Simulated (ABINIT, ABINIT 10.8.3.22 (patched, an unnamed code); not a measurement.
## How the form of the self-energy moves the gap of BeTe (F-43m)

Wanted: the gap of BeTe (F-43m) under several approximations, with cost.

Method: LDA and many-body steps on it, plane waves, in ABINIT 10.8.3.22 (patched build).

Report form: the programs' logs are mostly left out.

The database entry behind the starting cell differs from later determinations by our own check (an axis about 1.5 % short against later determinations), so it need not match the best structure at ambient conditions.

## 1. Set-up

Symmetry: F-43m, No. 216, cubic system. The conventional cell has a = 5.540 Å, b = 5.540 Å, c = 5.540 Å, α = 90.00°, β = 90.00°, γ = 90.00°. Nearest to Be lie 4 Te at 2.40 Å. Nearest to Te lie 4 Be at 2.40 Å. Farther neighbours and most contacts between anions are not listed.

The cell and positions come from the Crystallography Open Database and are kept as given unless a step says otherwise. Spin-orbit coupling is left out unless a step names it.

## 2. Empty states on the mesh, 4×4×4 mesh, 85 bands

This step: ABINIT 10.8.3.22 (patched build); DFT, LDA, plane waves, norm-conserving pseudopotentials.

The sums over transitions need many empty states on a uniform mesh; this step solves for them.

run.abi

```
acell 3*1.0 Angstrom
rprim 
  0.000000000000 2.770000000000 2.770000000000
  2.770000000000 0.000000000000 2.770000000000
  2.770000000000 2.770000000000 -0.000000000000
ntypat 2
znucl 4 52
natom 2
typat 1 2
xred 
  0.000000000000 0.000000000000 0.000000000000
  0.250000000000 0.250000000000 0.250000000000
pp_dirpath "pseudos"
pseudos "Be.upf, Te.upf"
ecut 38
ngkpt 4 4 4
nshiftk 1
shiftk 0 0 0
kptopt 1
chksymbreak 0
iscf -2
irdden 1
istwfk *1
nband 85
nbdbuf 6
tolwfr 1e-09
nstep 60
prtvol 0
indata_prefix "in"
outdata_prefix "out"
tmpdata_prefix "tmp"
```

Launch:

```bash
$ abinit run.abi > log
```

Wall time 50 s (1 MPI rank of Arm Neoverse V2, shared host); peak memory 0.09 GiB.

Numbers from this step:

```
gap                                                           : 1.775 eV
k of the valence top                                          : 0, 0, 0
k of the conduction bottom                                    : 0.5, 0.5, 0
least direct gap                                              : 3.600 eV
k points computed                                             : 8
lowest point of the top converged band, above the valence top : 70.0731 eV
```

On this mesh the gap is 1.775 eV.

The density comes from a self-consistent run that is not shown.

## 3. Screening, 4×4×4 mesh, 38 bands, screening to 114.3 eV

The RPA dielectric matrix is built and inverted for each q.

This step: RPA screening on LDA, plane waves, norm-conserving pseudopotentials.

run.abi, as its differences from that of step 2:

```diff
@@ -20,10 +20,11 @@
 chksymbreak 0
-iscf -2
-irdden 1
 istwfk *1
-nband 85
-nbdbuf 6
-tolwfr 1e-09
-nstep 60
-prtvol 0
+occopt 1
+irdwfk 1
+optdriver 3
+nband 38
+ecuteps 4.2
+inclvkb 2
+awtr 1
+symchi 1
 indata_prefix "in"
```

Launch:

```bash
$ abinit run.abi > log
```

Run time: 14 s. Hardware: 1 MPI rank; peak memory 0.19 GiB.

This step gave:

| Property | Result |
| --- | --- |
| ε∞ with local fields, on this mesh, along the program's q direction | 9.259 |
| the same without local fields | 10.54 |
| plasma frequency | 25.47 eV |
| plane waves in the screening matrix | 113 |

Local fields lower ε∞ by 12 %. On a Γ-centred mesh this coarse the value itself is usually too large, while a short band sum pulls it down.

## 4. G0W0, Godby-Needs plasmon pole

The self-energy is evaluated for the states that the input lists, and the levels follow from it, in one-shot runs by the linearised quasiparticle equation.

This step: G0W0 on LDA, plane waves, norm-conserving pseudopotentials.

run.abi, as its differences from that of step 3:

```diff
@@ -23,8 +23,17 @@
 irdwfk 1
-optdriver 3
+optdriver 4
 nband 38
+gwcalctyp 0
+ecutsigx 38
+symsigma 1
+nkptgw 2
+kptgw 
+  0.0000000000 0.0000000000 0.0000000000
+  0.5000000000 0.5000000000 0.0000000000
+bdgw 
+  8 13
+  9 12
 ecuteps 4.2
-inclvkb 2
-awtr 1
-symchi 1
+irdscr 1
+ppmodel 1
 indata_prefix "in"
```

Launch:

```bash
$ abinit run.abi > log
```

The job ended after 5.1 s (1 MPI rank; peak memory 0.24 GiB).

This step gave:

```
G0W0 gap on the points computed              : 3.041 eV
starting gap on the mesh                     : 1.775 eV
k of the valence top                         : 0, 0, 0
k of the conduction bottom                   : 0.5, 0.5, 0
Z at the valence top                         : 0.808
Z at the conduction bottom                   : 0.818
least direct G0W0 gap on the computed points : 5.169 eV
```

The gap on the mesh goes from 1.77 eV to 3.04 eV, a correction of +1.27 eV.

## 5. G0W0, Hybertsen-Louie plasmon pole

run.abi, as its differences from that of step 4:

```diff
@@ -37,3 +37,3 @@
 irdscr 1
-ppmodel 1
+ppmodel 2
 indata_prefix "in"
```

Launch:

```bash
$ abinit run.abi > log
```

Wall time 5.4 s (1 MPI rank); peak memory 0.24 GiB.

Numbers from this step:

- G0W0 gap on the points computed: 2.978 eV
- starting gap on the mesh: 1.775 eV
- k of the valence top: 0, 0, 0
- k of the conduction bottom: 0.5, 0.5, 0
- Z at the valence top: 0.859
- Z at the conduction bottom: 0.864
- least direct G0W0 gap on the computed points: 5.179 eV

Against G0W0 in ABINIT (4×4×4 mesh, 38 bands, screening to 114.3 eV, Godby-Needs plasmon pole), the gap moves by −0.063 eV.

## 6. G0W0, Engel-Farid plasmon pole

run.abi, as its differences from that of step 5:

```diff
@@ -37,3 +37,3 @@
 irdscr 1
-ppmodel 2
+ppmodel 4
 indata_prefix "in"
```

Launch:

```bash
$ abinit run.abi > log
```

Wall time 3.8 s (1 MPI rank); peak memory 0.24 GiB.

This step gave:

| Property | Result |
| --- | --- |
| G0W0 gap on the points computed | 3.051 eV |
| starting gap on the mesh | 1.775 eV |
| k of the valence top | 0, 0, 0 |
| k of the conduction bottom | 0.5, 0.5, 0 |
| least direct G0W0 gap on the computed points | 5.212 eV |

Against G0W0 in ABINIT (4×4×4 mesh, 38 bands, screening to 114.3 eV, Godby-Needs plasmon pole), the gap moves by +0.010 eV.

## 7. One-shot COHSEX

This step: one-shot COHSEX on LDA, plane waves, norm-conserving pseudopotentials.

run.abi, as its differences from that of step 6:

```diff
@@ -25,3 +25,3 @@
 nband 38
-gwcalctyp 0
+gwcalctyp 7
 ecutsigx 38
@@ -37,3 +37,2 @@
 irdscr 1
-ppmodel 4
 indata_prefix "in"
```

Launch:

```bash
$ abinit run.abi > log
```

Elapsed: 2.9 s, on 1 MPI rank; peak memory 0.24 GiB.

Numbers from this step:

```yaml
quasiparticle_gap_on_the_points_computed: 3.478 eV
starting_gap_on_the_mesh: 1.775 eV
k_of_the_valence_top: 0, 0, 0
k_of_the_conduction_bottom: 0.5, 0.5, 0
least_direct_quasiparticle_gap_on_the_computed_points: 5.504 eV
```

Against G0W0 in ABINIT (4×4×4 mesh, 38 bands, screening to 114.3 eV, Godby-Needs plasmon pole), the gap moves by +0.437 eV.

## 8. One-shot Hartree-Fock

This step: one-shot Hartree-Fock on LDA, plane waves, norm-conserving pseudopotentials.

run.abi, as its differences from that of step 7:

```diff
@@ -24,4 +24,4 @@
 optdriver 4
-nband 38
-gwcalctyp 7
+nband 14
+gwcalctyp 5
 ecutsigx 38
@@ -35,4 +35,4 @@
   9 12
-ecuteps 4.2
-irdscr 1
+ixc_sigma 40
+fftgw 31
 indata_prefix "in"
```

Launch:

```bash
$ abinit run.abi > log
```

It took 2.7 s on 1 MPI rank; peak memory 0.22 GiB.

This step gave:

```yaml
quasiparticle_gap_on_the_points_computed: 8.621 eV
starting_gap_on_the_mesh: 1.775 eV
k_of_the_valence_top: 0, 0, 0
k_of_the_conduction_bottom: 0.5, 0.5, 0
least_direct_quasiparticle_gap_on_the_computed_points: 11.06 eV
```

Against G0W0 in ABINIT (4×4×4 mesh, 38 bands, screening to 114.3 eV, Godby-Needs plasmon pole), the gap moves by +5.580 eV.

## 9. Screening, 4×4×4 mesh, 38 bands, screening to 114.3 eV

This step: RPA screening on LDA, plane waves, norm-conserving pseudopotentials.

run.abi, as its differences from that of step 8:

```diff
@@ -23,16 +23,14 @@
 irdwfk 1
-optdriver 4
-nband 14
-gwcalctyp 5
-ecutsigx 38
-symsigma 1
-nkptgw 2
-kptgw 
-  0.0000000000 0.0000000000 0.0000000000
-  0.5000000000 0.5000000000 0.0000000000
-bdgw 
-  8 13
-  9 12
-ixc_sigma 40
-fftgw 31
+optdriver 3
+nband 38
+ecuteps 4.2
+inclvkb 2
+awtr 1
+symchi 1
+gwcalctyp 2
+nfreqre 16
+freqremax 40 eV
+nfreqim 8
+spmeth 1
+nomegasf 120
 indata_prefix "in"
```

Launch:

```bash
$ abinit run.abi > log
```

The job ended after 19 s (1 MPI rank; peak memory 0.21 GiB).

Numbers from this step:

| Property | Result |
| --- | --- |
| ε∞ with local fields, on this mesh, along the program's q direction | 9.425 |
| the same without local fields | 10.74 |
| plasma frequency | 25.47 eV |
| plane waves in the screening matrix | 113 |

## 10. G0W0, contour deformation

This step: G0W0 on LDA, plane waves, norm-conserving pseudopotentials.

run.abi, as its differences from that of step 9:

```diff
@@ -23,14 +23,16 @@
 irdwfk 1
-optdriver 3
+optdriver 4
 nband 38
+gwcalctyp 2
+ecutsigx 38
+symsigma 1
+nkptgw 2
+kptgw 
+  0.0000000000 0.0000000000 0.0000000000
+  0.5000000000 0.5000000000 0.0000000000
+bdgw 
+  8 13
+  9 12
 ecuteps 4.2
-inclvkb 2
-awtr 1
-symchi 1
-gwcalctyp 2
-nfreqre 16
-freqremax 40 eV
-nfreqim 8
-spmeth 1
-nomegasf 120
+irdscr 1
 indata_prefix "in"
```

Launch:

```bash
$ abinit run.abi > log
```

Run time: 4.7 s. Hardware: 1 MPI rank; peak memory 0.27 GiB.

This step gave:

| Item | Value |
| --- | --- |
| G0W0 gap on the points computed | 3.041 eV |
| starting gap on the mesh | 1.775 eV |
| k of the valence top | 0, 0, 0 |
| k of the conduction bottom | 0.5, 0.5, 0 |
| least direct G0W0 gap on the computed points | 5.155 eV |

Against G0W0 in ABINIT (4×4×4 mesh, 38 bands, screening to 114.3 eV, Godby-Needs plasmon pole), the gap moves by +0.000 eV.

## 11. The runs together

Times are wall times on 1 MPI rank of Arm Neoverse V2, shared host, good to a factor of about two. A run's time includes the screening step that it read.

```
                               run   mesh  bands  screening cutoff (eV)  DFT gap (eV)  gap on the mesh (eV)  direct (eV)  ε∞ used   time
    G0W0, Godby-Needs plasmon pole  4×4×4     38                  114.3         1.775                 3.041        5.169     9.26   19 s
G0W0, Hybertsen-Louie plasmon pole  4×4×4     38                  114.3         1.775                 2.978        5.179     9.26   19 s
    G0W0, Engel-Farid plasmon pole  4×4×4     38                  114.3         1.775                 3.051        5.212     9.26   18 s
                   one-shot COHSEX  4×4×4     38                  114.3         1.775                 3.478        5.504     9.26   17 s
             one-shot Hartree-Fock  4×4×4      -                      -         1.775                 8.621       11.061        -  2.7 s
         G0W0, contour deformation  4×4×4     38                  114.3         1.775                 3.041        5.155     9.42   23 s
```

## 12. Outcome

| Quantity | Value |
| --- | --- |
| G0W0, Godby-Needs plasmon pole | 3.041 eV |
| G0W0, Hybertsen-Louie plasmon pole | 2.978 eV |
| G0W0, Engel-Farid plasmon pole | 3.051 eV |
| one-shot COHSEX | 3.478 eV |
| one-shot Hartree-Fock | 8.621 eV |
| G0W0, contour deformation | 3.041 eV |
| known limits | not at the basis limit; exchange with frozen shells missing; no spin-orbit coupling; coarse k mesh |

**Reading.** G0W0, Hybertsen-Louie plasmon pole: −0.063 eV against G0W0, Godby-Needs plasmon pole. G0W0, Engel-Farid plasmon pole: +0.010 eV against G0W0, Godby-Needs plasmon pole. One-shot COHSEX: +0.437 eV against G0W0, Godby-Needs plasmon pole. One-shot Hartree-Fock: +5.580 eV against G0W0, Godby-Needs plasmon pole. G0W0, contour deformation: no change against G0W0, Godby-Needs plasmon pole. Bare exchange alone opens the gap to 8.62 eV; against G0W0, correlation takes back 5.58 eV. Static COHSEX lies above G0W0: it lacks the factor Z and overstates the Coulomb hole of the filled states. Bands and cutoff are finite, so the gap is not at the basis limit. The miss can reach some tenths of an eV and take either sign; the mesh is an error of its own. In the G0W0 runs levels were corrected at 2 k points alone, so a gap called «on the mesh» is the least over those, and an edge elsewhere would be missed. The 4×4×4 mesh is coarse for this cell, which bears on the long-range parts of exchange and screening. The norm-conserving file of at least one element keeps a d shell over frozen s and p shells of the same row. Exchange with those shells is missing from the self-energy, an error of 0.3 to 0.9 eV in cases checked, whose sign depends on which edge lies on those atoms. The many-body steps are scalar-relativistic: spin-orbit coupling is not in them.

[Paths, hosts, dates, memory and timing lines, banners, echoed tables and standing remarks are left out of the program output.]

[Logs are printed without paths, hosts, clocks, repeated set-up lines and the standing remarks that a program may print on its own settings, such as how far it seeks lower states.]

[Runs of the session that timed out or met a known fault of the program may be left out.]

[Hosts, paths, dates, database ids (printed as entryN), source tags and the programs' standing remarks are cut or masked in the printed files.]

[G0W0 gaps are taken among the corrected bands and points alone; a level outside them can change the order at an edge.]

[Where the unnamed code stands beside ABINIT at settings called matched, ABINIT's density can come from a denser mesh and the files from another edition; pairs whose starting gaps differed by over 0.03 eV were left out, so agreement reads better than it is.]
